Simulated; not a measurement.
# ZrO2 (Cubic zirconia, Fm-3m): ε0 along the axis against strain, fitted and tested on a withheld row

The database entry behind the starting cell differs from later determinations by our own check (about 0.5 % short), so it need not match the best structure at ambient conditions.

System: ZrO2 (Cubic zirconia, Fm-3m), 2 O and 1 Zr in the cell. From the study “ZrO2 (Cubic zirconia, Fm-3m) under biaxial strain in the (111) plane”.

Method: DFT LDA, scalar-relativistic, plane waves, PAW; PAW set soft_1. Settings shared by all rows: cutoff 420 eV, 8×8×8 k-mesh. The PAW files were made for PBE; the program adapts parts of them to the functional of the run, but their partial waves stay those of PBE, an approximation that was not tested in this session. Only the zone centre was solved, so an instability at another wavevector cannot show here.

Stress is positive in compression; energies are extrapolated to zero smearing, and E0 is that at rest; the axis is the normal of the plane; the edges not held and the atoms are relaxed in each cell.

The table, with one value held back:

```
strain (%)  ε0 along the axis
        -4             39.081
        -3             38.571
        -2             38.154
        -1             37.704
         0             37.142
         1             36.405
         2             35.495
         3             34.444
         4                  ?
```

Q: Fit the rows given and predict the ε0 along the axis at strain = 4 %.

**Law.** No simple law fixes how ε0 follows the strain; it is smooth while the state stays the same, so a cubic is fitted. In symbols, ε0 = c0 + c1 x + c2 x² + c3 x³, x in %.

**Fit.** Least squares on 8 rows gives c0 = 37.1138, c1 = -0.62561, c2 = -0.066491 and c3 = -0.0079545.

```csv
strain (%),computed,fit,computed − fit
-4,39.081,39.0615,0.0195
-3,38.571,38.6070,-0.0360
-2,38.154,38.1627,-0.0087
-1,37.704,37.6809,0.0231
0,37.142,37.1138,0.0282
1,36.405,36.4137,-0.0087
2,35.495,35.5330,-0.0380
3,34.444,34.4238,0.0202
```

At zero strain ε0 changes by -1.69 % for each percent of strain.

**Prediction.** At strain = 4 % the law predicts 33.0384. The computed value is 33.286, 0.2476 above the prediction (0.7 % of it). The row lies beyond the fitted rows, so this is an extrapolation. The miss is 9.9 times the rms residual of the fit, 0.0250.

So the prediction fails: the law follows the fitted rows but not this one.

Wall times in the study that this comes from, which may hold more runs than are used here (LDA, ZrO2, 3 atoms, k-mesh 8×8×8, cutoff 420 eV), all on 4 threads of Intel Xeon at 2.50GHz (Skylake/Cascade Lake), shared host:

| run | runs | wall time |
| --- | --- | --- |
| cell relaxation | 10 | 4.2 to 20 s each |
| DFPT phonons | 9 | 23 to 58 s each |

[Logs are printed without paths, hosts, clocks, repeated set-up lines and the standing remarks that a program may print on its own settings, such as how far it seeks lower states.]

[Hosts, paths, dates, database ids (printed as entryN), source tags and the programs' standing remarks are cut or masked in the printed files.]
